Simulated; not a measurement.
# Charge state +1 of Ni_B in BP (F-43m)

Aim: the structure, spin and electronic states of Ni_B in BP (F-43m) with charge +1. The model is a cell of 54 host atoms with 1 B taken out and 1 Ni put in.

Program: an electronic-structure code. Level of theory: plane-wave PAW DFT, r2SCAN; relaxation and single points of a defect supercell at fixed charge in a uniform background. Results are calculated unless marked as measured.

### Step 1. The starting structure

The cell holds 54 atoms: 26 B, 27 P and 1 Ni. Cell: a = 9.623 Å, b = 9.623 Å, c = 9.623 Å, α = 60.0°, β = 60.0°, γ = 60.0°. It derives from BP (space group F-43m). Nearest the centre at fractional (0.667, 0.333, 0.667): Ni47 at 0.00 Å, P22 at 1.96 Å, P40 at 1.96 Å, P24 at 1.96 Å, P28 at 1.96 Å, B41 at 3.21 Å, B35 at 3.21 Å, B29 at 3.21 Å. The cell carries charge +1.

Known beforehand: the electronic dielectric constant, 9.31, and the static one, 9.42, computed on the host (DFPT, PBEsol, on the r2SCAN cell), and a cell off the functional's own equilibrium shifts the ionic part.

The cell's shortest repeat is 9.6 Å.

### Step 2. Relaxing the atoms, r2SCAN

Each atom starts 0.05 Å or so off its site in a random direction: a symmetric start keeps its symmetry, and would miss off-centre moves and Jahn–Teller distortions. Forces are taken on a 2×2×2 shifted mesh. The cell holds 1 electron fewer than the neutral one, with a uniform background that keeps it neutral on the whole.

qp1.relax/input.yaml reads:

```yaml
crystal:
  lattice:
    - [0.0, 6.80455623, 6.80455623]
    - [6.80455623, 0.0, 6.80455623]
    - [6.80455623, 6.80455623, 0.0]
  atoms:
    - { symbol: B, position: [0.0, 0.0, 0.0] }
    - { symbol: P, position: [0.25, 0.25, 0.25] }
    - { symbol: B, position: [0.0, 0.0, 0.33333333] }
    - { symbol: P, position: [0.25, 0.25, 0.58333333] }
    - { symbol: B, position: [0.0, 0.0, 0.66666667] }
    - { symbol: P, position: [0.25, 0.25, 0.91666667] }
    - { symbol: B, position: [0.0, 0.33333333, 0.0] }
    - { symbol: P, position: [0.25, 0.58333333, 0.25] }
    - { symbol: B, position: [0.0, 0.33333333, 0.33333333] }
    - { symbol: P, position: [0.25, 0.58333333, 0.58333333] }
    - { symbol: B, position: [0.0, 0.33333333, 0.66666667] }
    - { symbol: P, position: [0.25, 0.58333333, 0.91666667] }
    - { symbol: B, position: [0.0, 0.66666667, 0.0] }
    - { symbol: P, position: [0.25, 0.91666667, 0.25] }
    - { symbol: B, position: [0.0, 0.66666667, 0.33333333] }
    - { symbol: P, position: [0.25, 0.91666667, 0.58333333] }
    - { symbol: B, position: [0.0, 0.66666667, 0.66666667] }
    - { symbol: P, position: [0.25, 0.91666667, 0.91666667] }
    - { symbol: B, position: [0.33333333, 0.0, 0.0] }
    - { symbol: P, position: [0.58333333, 0.25, 0.25] }
    - { symbol: B, position: [0.33333333, 0.0, 0.33333333] }
    - { symbol: P, position: [0.58333333, 0.25, 0.58333333] }
    - { symbol: B, position: [0.33333333, 0.0, 0.66666667] }
    - { symbol: P, position: [0.58333333, 0.25, 0.91666667] }
    - { symbol: B, position: [0.33333333, 0.33333333, 0.0] }
    - { symbol: P, position: [0.58333333, 0.58333333, 0.25] }
    - { symbol: B, position: [0.33333333, 0.33333333, 0.33333333] }
    - { symbol: P, position: [0.58333333, 0.58333333, 0.58333333] }
    - { symbol: B, position: [0.33333333, 0.33333333, 0.66666667] }
    - { symbol: P, position: [0.58333333, 0.58333333, 0.91666667] }
    - { symbol: B, position: [0.33333333, 0.66666667, 0.0] }
    - { symbol: P, position: [0.58333333, 0.91666667, 0.25] }
    - { symbol: B, position: [0.33333333, 0.66666667, 0.33333333] }
    - { symbol: P, position: [0.58333333, 0.91666667, 0.58333333] }
    - { symbol: B, position: [0.33333333, 0.66666667, 0.66666667] }
    - { symbol: P, position: [0.58333333, 0.91666667, 0.91666667] }
    - { symbol: B, position: [0.66666667, 0.0, 0.0] }
    - { symbol: P, position: [0.91666667, 0.25, 0.25] }
    - { symbol: B, position: [0.66666667, 0.0, 0.33333333] }
    - { symbol: P, position: [0.91666667, 0.25, 0.58333333] }
    - { symbol: B, position: [0.66666667, 0.0, 0.66666667] }
    - { symbol: P, position: [0.91666667, 0.25, 0.91666667] }
    - { symbol: B, position: [0.66666667, 0.33333333, 0.0] }
    - { symbol: P, position: [0.91666667, 0.58333333, 0.25] }
    - { symbol: B, position: [0.66666667, 0.33333333, 0.33333333] }
    - { symbol: P, position: [0.91666667, 0.58333333, 0.58333333] }
    - { symbol: Ni, position: [0.66666667, 0.33333333, 0.66666667] }
    - { symbol: P, position: [0.91666667, 0.58333333, 0.91666667] }
    - { symbol: B, position: [0.66666667, 0.66666667, 0.0] }
    - { symbol: P, position: [0.91666667, 0.91666667, 0.25] }
    - { symbol: B, position: [0.66666667, 0.66666667, 0.33333333] }
    - { symbol: P, position: [0.91666667, 0.91666667, 0.58333333] }
    - { symbol: B, position: [0.66666667, 0.66666667, 0.66666667] }
    - { symbol: P, position: [0.91666667, 0.91666667, 0.91666667] }
  host:
    repeats: [3, 3, 3]
    atoms:
      - { symbol: B, position: [0.0, 0.0, 0.0] }
      - { symbol: P, position: [0.75, 0.75, 0.75] }
total_charge: 1
basis:
  ecutwfc: 500
  xc_grid: 2
hamiltonian:
  xc: r2scan
  pseudopotentials: { kind: paw, paw: { folder: soft_1 } }
kpoints:
  mp_grid: { grid: [2, 2, 2], shift: [0.5, 0.5, 0.5] }
scf:
  occupations: { method: fixed }
  max_iter: 100
output:
  forces: true
  charged_corrections:
    epsilon: 9.31
    static_epsilon: 9.42
    defect_position: [0.666667, 0.333333, 0.666667]
relax:
  f_tol: 0.02
  max_steps: 80
  random_displacement: { amplitude: 0.05, seed: 7708 }
checkpoint:
  write: "../qp1.relax.run"
  compress: false
  write_wavefunctions: true
  write_every: 100000
```

On the command line:

```sh
$ dft run input.yaml --threads 4 --pin off --max-ram 7536MiB --backend cpu --events-out ev --progress --plain --runs-dir out
```

Numbers of over 12 decimals in the logs are rounded to 6 here.

Log:

```text
[... repeated set-up lines and file paths are left out, and long positions are rounded to six places ...]
Engine: dft, aarch64-unknown-linux-gnu
Pseudopotentials: kind: paw
Pseudopotential: B, paw, valence charge 3, recommended cutoff 500 eV (meta_gga), soft_1/B.paw
Pseudopotential: P, paw, valence charge 5, recommended cutoff 500 eV (meta_gga), soft_1/P.paw
Pseudopotential: Ni, paw, valence charge 18, recommended cutoff 500 eV (meta_gga), soft_1/Ni.paw
Functional definition: r2SCAN
  parameter k0 = 0.174
  parameter k1 = 0.065
  parameter a1 = 4.9479
  exchange = r2scan_x(k0 = k0, k1 = k1, a1 = a1)
  correlation = r2scan_c
Crystal: 54 atoms, lattice volume = 630.129 Å³
Basis set: ecut = 500 eV, 16049 PW (Γ), exchange–correlation on 144×144×144 points (8 copies of the dense FFT grid, shifted against one another)
Bands: 169, of which v1, the nominal top of the filled ones, is band 115 counted from 1 (114 counted from 0)
Symmetry: 1 space group operations
k-points: 4 of 8 (time reversal used)
Non-local potential: B, projectors of the file, l = 0: 2, l = 1: 2, l = 2: 1
Non-local potential: P, projectors of the file, l = 0: 2, l = 1: 2, l = 2: 1
Non-local potential: Ni, projectors of the file, l = 0: 3, l = 1: 2, l = 2: 3, l = 3: 1
PAW form: soft (Blöchl's): semilocal exchange-correlation on the pseudo side does not see the compensation charge
PAW frozen core: B, regenerated for the run's functional (the file was generated under x = pbe(κ = 0.804, μ = 0.219515), c = pbe(β = 0.066725))
PAW frozen core: P, regenerated for the run's functional (the file was generated under x = pbe(κ = 0.804, μ = 0.219515), c = pbe(β = 0.066725))
PAW frozen core: Ni, regenerated for the run's functional (the file was generated under x = pbe(κ = 0.804, μ = 0.219515), c = pbe(β = 0.066725))
PAW one-centre angular grid: B, 302 points (default); XC on 223 of its mesh's 2233 points in the sphere
PAW one-centre angular grid: P, 302 points (default); XC on 160 Gauss nodes
PAW one-centre angular grid: Ni, 590 points (default); XC on 160 Gauss nodes
Initial density: superposition of atomic densities (chi_scale 0.1, normalization cell, long waves kept (reshape's long-wave potential 0.09 eV rms))
Initial wavefunctions: pseudopotential atomic-orbital guess
Functional: x = r2scan, c = r2scan; τ floored in thin density (d = 2e-4 eV/Å³)
SCF iter   1: F=—  HF=-30459.859771 eV  |F-HF|=—  |Δ(HF+E_count)|=         —  Δρ=1.12e-1  dr2=8.67e1  dr2_τ=5.39e0  ethr=3.10e-3  ⟨swp⟩=5.0  Hψ=2508  notcnv=0  defer=201
preconditioner: auto → Resta (q_TF=auto, 2.306 Å⁻¹)  ε∞=4.6  [insulator: Δε(μ)=0.121 eV  Ē_g=11.667 eV  n_scr=136 (ndim 8)  ℏωp=22.0 eV  f_vac=0.000  ε∞_Penn≈4.6]
SCF iter   2: F=—  HF=-30457.364112 eV  |F-HF|=—  |Δ(HF+E_count)|=    2.50e0  Δρ=1.94e-1  dr2=1.92e2  dr2_τ=9.02e-1  ethr=3.10e-3  ⟨swp⟩=6.0  Hψ=1641  notcnv=0  defer=201  recentre
SCF iter   3: F=—  HF=-30451.720511 eV  |F-HF|=—  |Δ(HF+E_count)|=    5.64e0  Δρ=8.89e-2  dr2=5.01e1  dr2_τ=2.29e-1  ethr=3.10e-3  ⟨swp⟩=4.0  Hψ=1890  notcnv=0  defer=205
SCF iter   4: F=—  HF=-30445.502246 eV  |F-HF|=—  |Δ(HF+E_count)|=    6.22e0  Δρ=3.59e-2  dr2=8.83e0  dr2_τ=7.96e-2  ethr=3.10e-3  ⟨swp⟩=4.0  Hψ=1198  notcnv=0  defer=203
SCF iter   5: F=—  HF=-30445.063386 eV  |F-HF|=—  |Δ(HF+E_count)|=   4.39e-1  Δρ=4.31e-2  dr2=1.01e1  dr2_τ=1.67e-1  ethr=3.10e-3  ⟨swp⟩=4.0  Hψ=1009  notcnv=0  defer=208
SCF iter   6: F=—  HF=-30444.778633 eV  |F-HF|=—  |Δ(HF+E_count)|=   2.85e-1  Δρ=2.95e-2  dr2=4.94e0  dr2_τ=7.31e-2  ethr=3.10e-3  ⟨swp⟩=2.0  Hψ=500  notcnv=0  defer=204
SCF iter   7: F=—  HF=-30444.489841 eV  |F-HF|=—  |Δ(HF+E_count)|=   2.89e-1  Δρ=1.27e-2  dr2=9.04e-1  dr2_τ=9.35e-3  ethr=2.15e-3  ⟨swp⟩=2.2  Hψ=558  notcnv=0  defer=191
SCF iter   8: F=—  HF=-30444.420118 eV  |F-HF|=—  |Δ(HF+E_count)|=   6.97e-2  Δρ=1.76e-3  dr2=2.11e-2  dr2_τ=3.40e-4  ethr=3.93e-4  ⟨swp⟩=2.2  Hψ=686  notcnv=0  defer=208
SCF iter   9: F=—  HF=-30444.419837 eV  |F-HF|=—  |Δ(HF+E_count)|=   2.82e-4  Δρ=3.23e-4  dr2=7.16e-4  dr2_τ=9.23e-6  ethr=9.16e-6  ⟨swp⟩=3.0  Hψ=732  notcnv=0  defer=208
SCF iter  10: F=—  HF=-30444.419639 eV  |F-HF|=—  |Δ(HF+E_count)|=   1.98e-4  Δρ=1.95e-4  dr2=2.07e-4  dr2_τ=1.51e-6  ethr=3.11e-7  ⟨swp⟩=2.0  Hψ=895  notcnv=0  defer=208
SCF iter  11: F=-30444.419623 eV  HF=-30444.419627 eV  |F-HF|=4.06e-6  |Δ(HF+E_count)|=   1.21e-5  Δρ=3.29e-5  dr2=5.73e-6  dr2_τ=6.14e-8  ethr=4.35e-9  ⟨swp⟩=4.2  Hψ=2637  notcnv=0
SCF 1 converged in 11 iterations: F = -30444.419623 eV  dr2 = 5.73e-6
  greatest PAW one-centre occupation: 1.001 electrons in one spin orbital (limit 2), on the Ni atom at site 46 (counted from 0), in its partial waves of l = 0
relax step   1: F+E_penalty+E_count = -30444.41962280 eV  Δ(F+E_penalty+E_count) = +0.000e0 eV  max|allowed force component| = 2.663e0 eV/Å  Δτ_max = 0.0000 Å  (11 SCF iters, dr2 threshold 1.00e-5 eV, accepted)
[... the SCF cycles and remarks between the steps are left out from here to the last step ...]
relax step   2: F+E_penalty+E_count = -30446.18078893 eV  Δ(F+E_penalty+E_count) = -1.761e0 eV  max|allowed force component| = 9.074e-1 eV/Å  Δτ_max = 0.1307 Å  (7 SCF iters, dr2 threshold 1.00e-4 eV, accepted)
relax step   3: F+E_penalty+E_count = -30446.47495081 eV  Δ(F+E_penalty+E_count) = -2.942e-1 eV  max|allowed force component| = 7.235e-1 eV/Å  Δτ_max = 0.1519 Å  (7 SCF iters, dr2 threshold 5.15e-5 eV, accepted)
relax step   4: F+E_penalty+E_count = -30446.55295476 eV  Δ(F+E_penalty+E_count) = -7.800e-2 eV  max|allowed force component| = 1.376e-1 eV/Å  Δτ_max = 0.1516 Å  (7 SCF iters, dr2 threshold 6.08e-5 eV, accepted)
relax step   5: F+E_penalty+E_count = -30446.55717615 eV  Δ(F+E_penalty+E_count) = -4.221e-3 eV  max|allowed force component| = 5.185e-2 eV/Å  Δτ_max = 0.0365 Å  (6 SCF iters, dr2 threshold 1.18e-6 eV, accepted)
SCF iter   1: F=—  HF=-30446.555725 eV  |F-HF|=—  |Δ(HF+E_count)|=         —  Δρ=4.01e-4  dr2=8.89e-4  dr2_τ=5.84e-3  ethr=5.73e-6  ⟨swp⟩=6.0  Hψ=1368  notcnv=0  defer=208
SCF iter   2: F=—  HF=-30446.558157 eV  |F-HF|=—  |Δ(HF+E_count)|=   2.43e-3  Δρ=2.07e-4  dr2=1.11e-4  dr2_τ=4.23e-6  ethr=3.87e-7  ⟨swp⟩=2.2  Hψ=1177  notcnv=0  defer=208
SCF iter   3: F=—  HF=-30446.558164 eV  |F-HF|=—  |Δ(HF+E_count)|=   6.53e-6  Δρ=6.85e-5  dr2=1.56e-5  dr2_τ=1.27e-6  ethr=4.81e-8  ⟨swp⟩=2.0  Hψ=949  notcnv=0  defer=208
SCF iter   4: F=—  HF=-30446.557968 eV  |F-HF|=—  |Δ(HF+E_count)|=   1.96e-4  Δρ=1.32e-4  dr2=8.67e-5  dr2_τ=2.99e-7  ethr=6.80e-9  ⟨swp⟩=3.0  Hψ=953  notcnv=0  defer=208  recentre
SCF iter   5: F=—  HF=-30446.557962 eV  |F-HF|=—  |Δ(HF+E_count)|=   6.43e-6  Δρ=3.82e-5  dr2=6.67e-6  dr2_τ=7.43e-8  ethr=6.80e-9  ⟨swp⟩=3.0  Hψ=953  notcnv=0  defer=208
SCF iter   6: F=-30446.557962 eV  HF=-30446.557962 eV  |F-HF|=2.93e-8  |Δ(HF+E_count)|=   1.96e-7  Δρ=3.16e-6  dr2=4.85e-8  dr2_τ=2.14e-9  ethr=4.35e-11  ⟨swp⟩=5.0  Hψ=2647  notcnv=0
SCF 6 converged in 6 iterations: F = -30446.557962 eV  dr2 = 4.85e-8
relax step   6: F+E_penalty+E_count = -30446.55796162 eV  Δ(F+E_penalty+E_count) = -7.855e-4 eV  max|allowed force component| = 4.559e-3 eV/Å  Δτ_max = 0.0075 Å  (6 SCF iters, accepted)
NSCF: frozen V_eff on 4 k-points
the band table was solved once a step of the walk had ended and its energy, with any forces and stress, was formed, with the checks that follow a solve (3880 applications of the Hamiltonian). They found nothing against the state; [...]
iter 1 solved again at ethr=2.10e-11 eV; its pass at ethr=3.10e-3 eV (dr2=4.83e-8 eV) is discarded
SCF iter   1: F=—  HF=-30446.557962 eV  |F-HF|=—  |Δ(HF+E_count)|=         —  Δρ=3.16e-6  dr2=4.85e-8  dr2_τ=2.14e-9  ethr=2.10e-11  ⟨swp⟩=1.0  Hψ=1888  notcnv=0
SCF iter   2: F=-30446.557962 eV  HF=-30446.557962 eV  |F-HF|=1.70e-9  |Δ(HF+E_count)|=   2.61e-8  Δρ=2.67e-6  dr2=3.44e-8  dr2_τ=6.04e-10  ethr=2.10e-11  ⟨swp⟩=4.0  Hψ=1766  notcnv=0
SCF 7 converged in 2 iterations: F = -30446.557962 eV  dr2 = 3.44e-8
NSCF: frozen V_eff on 4 k-points
the band table was solved once a step of the walk had ended and its energy, with any forces and stress, was formed, with the checks that follow a solve (2595 applications of the Hamiltonian). They found nothing against the state; [...]
SCF converged after 2 iterations
Free energy (F): -30446.557962 eV
Harris-Foulkes:  -30446.557962 eV  (|F-HF|=1.70e-9)
Internal energy: -30446.557962 eV  (E = F + TS)
E sigma→0 (E₀):  -30446.557962 eV
Fermi energy:    9.689929 eV
--- Per-component energies (eV) ---
  E_band       = 62.651487
  E_kinetic    = 3541.265162
  E_local      = -7059.891062  (includes V_loc(G=0)·N_el)
  E_nonlocal   = 926.926705
  E_hartree    = 3234.859258
  E_xc         = -2809.479487
  E_vxc        = -3051.153867  (∫ρ·V_xc dr)
  E_paw        = -19023.075958  (= ΣΔE_a)
  E_vpaw       = -906.432272  (= ΣTr[D̂ρ^β])
  E_aug_tail   = 0.000494  (compensation charges beyond the density's cutoff)
  E_vtau       = 142.204298  (kinetic-family band-sum trace: ∫τ·v_τ [+ j·A + Jᵃ·Aᵃ] dr)
  E_ewald      = -9253.930768
  E_core_change = -3.232306  (= ΣΔE_core)
  E_smearing   = -0.000000  (= −TS)
  E_closure    = 0.000000  (closes the sum)
  E_deformation_potential = 16.502021  (in the stress; not in F)
  Σ components = -30446.557962   (vs F -30446.557962, Δ=0.00e0)
--- Forces (eV/Å), atoms counted from 1 ---
  atom   1  B     -0.00125801    -0.00097779    -0.00045996
  atom   2  P     -0.00171602     0.00034359    -0.00225680
  [... 19 atoms left out ...]
  atom  22  P      0.00155424    -0.00149964     0.00062877
  [... 1 atom left out ...]
  atom  24  P      0.00024936    -0.00140032    -0.00249699
  atom  25  B     -0.00091095    -0.00132934     0.00128828
  [... 2 atoms left out ...]
  atom  28  P     -0.00449825    -0.00074307    -0.00296473
  atom  29  B     -0.00227162    -0.00090190    -0.00053364
  [... 5 atoms left out ...]
  atom  35  B     -0.00144530     0.00224299    -0.00110102
  [... 4 atoms left out ...]
  atom  40  P     -0.00060220    -0.00232143     0.00128299
  atom  41  B     -0.00076400     0.00107728    -0.00022306
  [... 3 atoms left out ...]
  atom  45  B     -0.00023540     0.00007307    -0.00082576
  [... 1 atom left out ...]
  atom  47  Ni    -0.00150660    -0.00224070    -0.00208604
  [... 7 atoms left out ...]
  max |Σ_I F_I| component: 3.97e-3 eV/Å
--- Charged-cell corrections in eV (Makov–Payne, q = +1.000 e, ε = 9.420) ---
  F (periodic)     = -30446.557962  (uncorrected; the corrections below are reported, never added to it)
  E_corr1          = +0.257494  (monopole, q²α_M/2εL)
  F Makov-Payne    = -30446.300467  (F + E_corr1; no measured alignment; for a localised charge, not one spread in a band: unchecked)
  no potential alignment in this run, which stands beside a crystal: run the host's input off dft write-host-input, and read the two finished runs by dft place-levels (neither reads a slab, a wire or a sheet, whose cell leaves a vacuum)
--- Band table (eV) ---
  k-point 0: bands = ["-98.0151", "-56.9600", "-56.9100", "-56.9096", [... 161 left out ...] "15.7241", "15.7241", "15.7456", "16.0505"]
  k-point 1: bands = ["-98.0151", "-56.9600", "-56.9100", "-56.9096", [... 161 left out ...] "15.6915", "15.8181", "15.8194", "16.0431"]
  [... further k-points left out ...]
--- Relaxed structure (6 steps of the walk, 6 accepted, 0 SCFs on fresh bases) ---
  F+E_penalty+E_count = -30446.55796162 eV   max|allowed force component| = 4.559e-3 eV/Å
  atoms:
    - { symbol: B, position: [0.000530, -0.000794, -0.000173] }
    - { symbol: P, position: [0.251337, 0.248641, 0.250611] }
    [... 19 atoms left out ...]
    - { symbol: P, position: [0.578802, 0.244395, 0.578062] }
    [... 1 atom left out ...]
    - { symbol: P, position: [0.576479, 0.242097, 0.936580] }
    - { symbol: B, position: [0.330901, 0.333577, 0.000687] }
    [... 2 atoms left out ...]
    - { symbol: P, position: [0.576411, 0.603048, 0.575742] }
    - { symbol: B, position: [0.332236, 0.333646, 0.667305] }
    [... 5 atoms left out ...]
    - { symbol: B, position: [0.330855, 0.667063, 0.667243] }
    [... 4 atoms left out ...]
    - { symbol: P, position: [0.937333, 0.242047, 0.575760] }
    - { symbol: B, position: [0.668017, -0.002139, 0.667300] }
    [... 3 atoms left out ...]
    - { symbol: B, position: [0.668019, 0.333644, 0.331505] }
    [... 1 atom left out ...]
    - { symbol: Ni, position: [0.668895, 0.334594, 0.668138] }
    [... 7 atoms left out ...]
```

Run time: 3.6 min. Hardware: 4 threads of Arm Neoverse V1, shared host; peak memory 3.1 GiB.

The steps of the relaxation:

| step | energy less that of the first step (eV) | largest force component (eV/Å) |
| --- | --- | --- |
| 1 | 0.0000 | 2.6626 |
| 2 | -1.7612 | 0.9074 |
| 3 | -2.0553 | 0.7235 |
| 4 | -2.1333 | 0.1376 |
| 5 | -2.1376 | 0.0519 |
| 6 | -2.1383 | 0.0046 |

The atoms that moved most (Å, from the sites as typed, ahead of the random displacement, the mean shift of all atoms taken out):

| atom | dx | dy | dz | length |
| --- | --- | --- | --- | --- |
| P28 | 0.087 | -0.101 | 0.087 | 0.159 |
| P40 | -0.101 | 0.087 | 0.087 | 0.159 |
| P24 | 0.087 | 0.087 | -0.100 | 0.158 |
| P22 | -0.069 | -0.069 | -0.069 | 0.119 |
| Ni47 | 0.024 | 0.023 | 0.024 | 0.041 |
| B35 | 0.012 | -0.015 | -0.014 | 0.024 |
| B5 | -0.015 | 0.012 | -0.014 | 0.024 |
| B51 | -0.014 | -0.015 | 0.011 | 0.023 |

The largest force component ends at 0.0046 eV/Å, within the tolerance of 0.02 eV/Å. The energy fell by 2.14 eV, counted from the randomly displaced start.

Neighbours of Ni47 at the end:

| atom | distance (Å) |
| --- | --- |
| P40 | 2.110 |
| P24 | 2.110 |
| P28 | 2.110 |
| P22 | 2.124 |
| B53 | 3.191 |
| B11 | 3.191 |
| B43 | 3.192 |
| B51 | 3.226 |
| B9 | 3.226 |
| B35 | 3.227 |
| B25 | 3.227 |
| B37 | 3.227 |
| B5 | 3.227 |
| B45 | 3.248 |
| B29 | 3.248 |
| B41 | 3.249 |

(Continued in part 2 of 2.)

[Logs are printed without paths, hosts, clocks, repeated set-up lines and the standing remarks that a program may print on its own settings, such as how far it seeks lower states.]

[Hosts, paths, dates, database ids (printed as entryN), source tags and the programs' standing remarks are cut or masked in the printed files.]

[A defect's name tells the site on which it was built; relaxed atoms can leave that site.]

[For some hosts the program warned that the k-mesh of the response run may be too coarse for force constants and the static dielectric constant; such warnings are not shown here.]
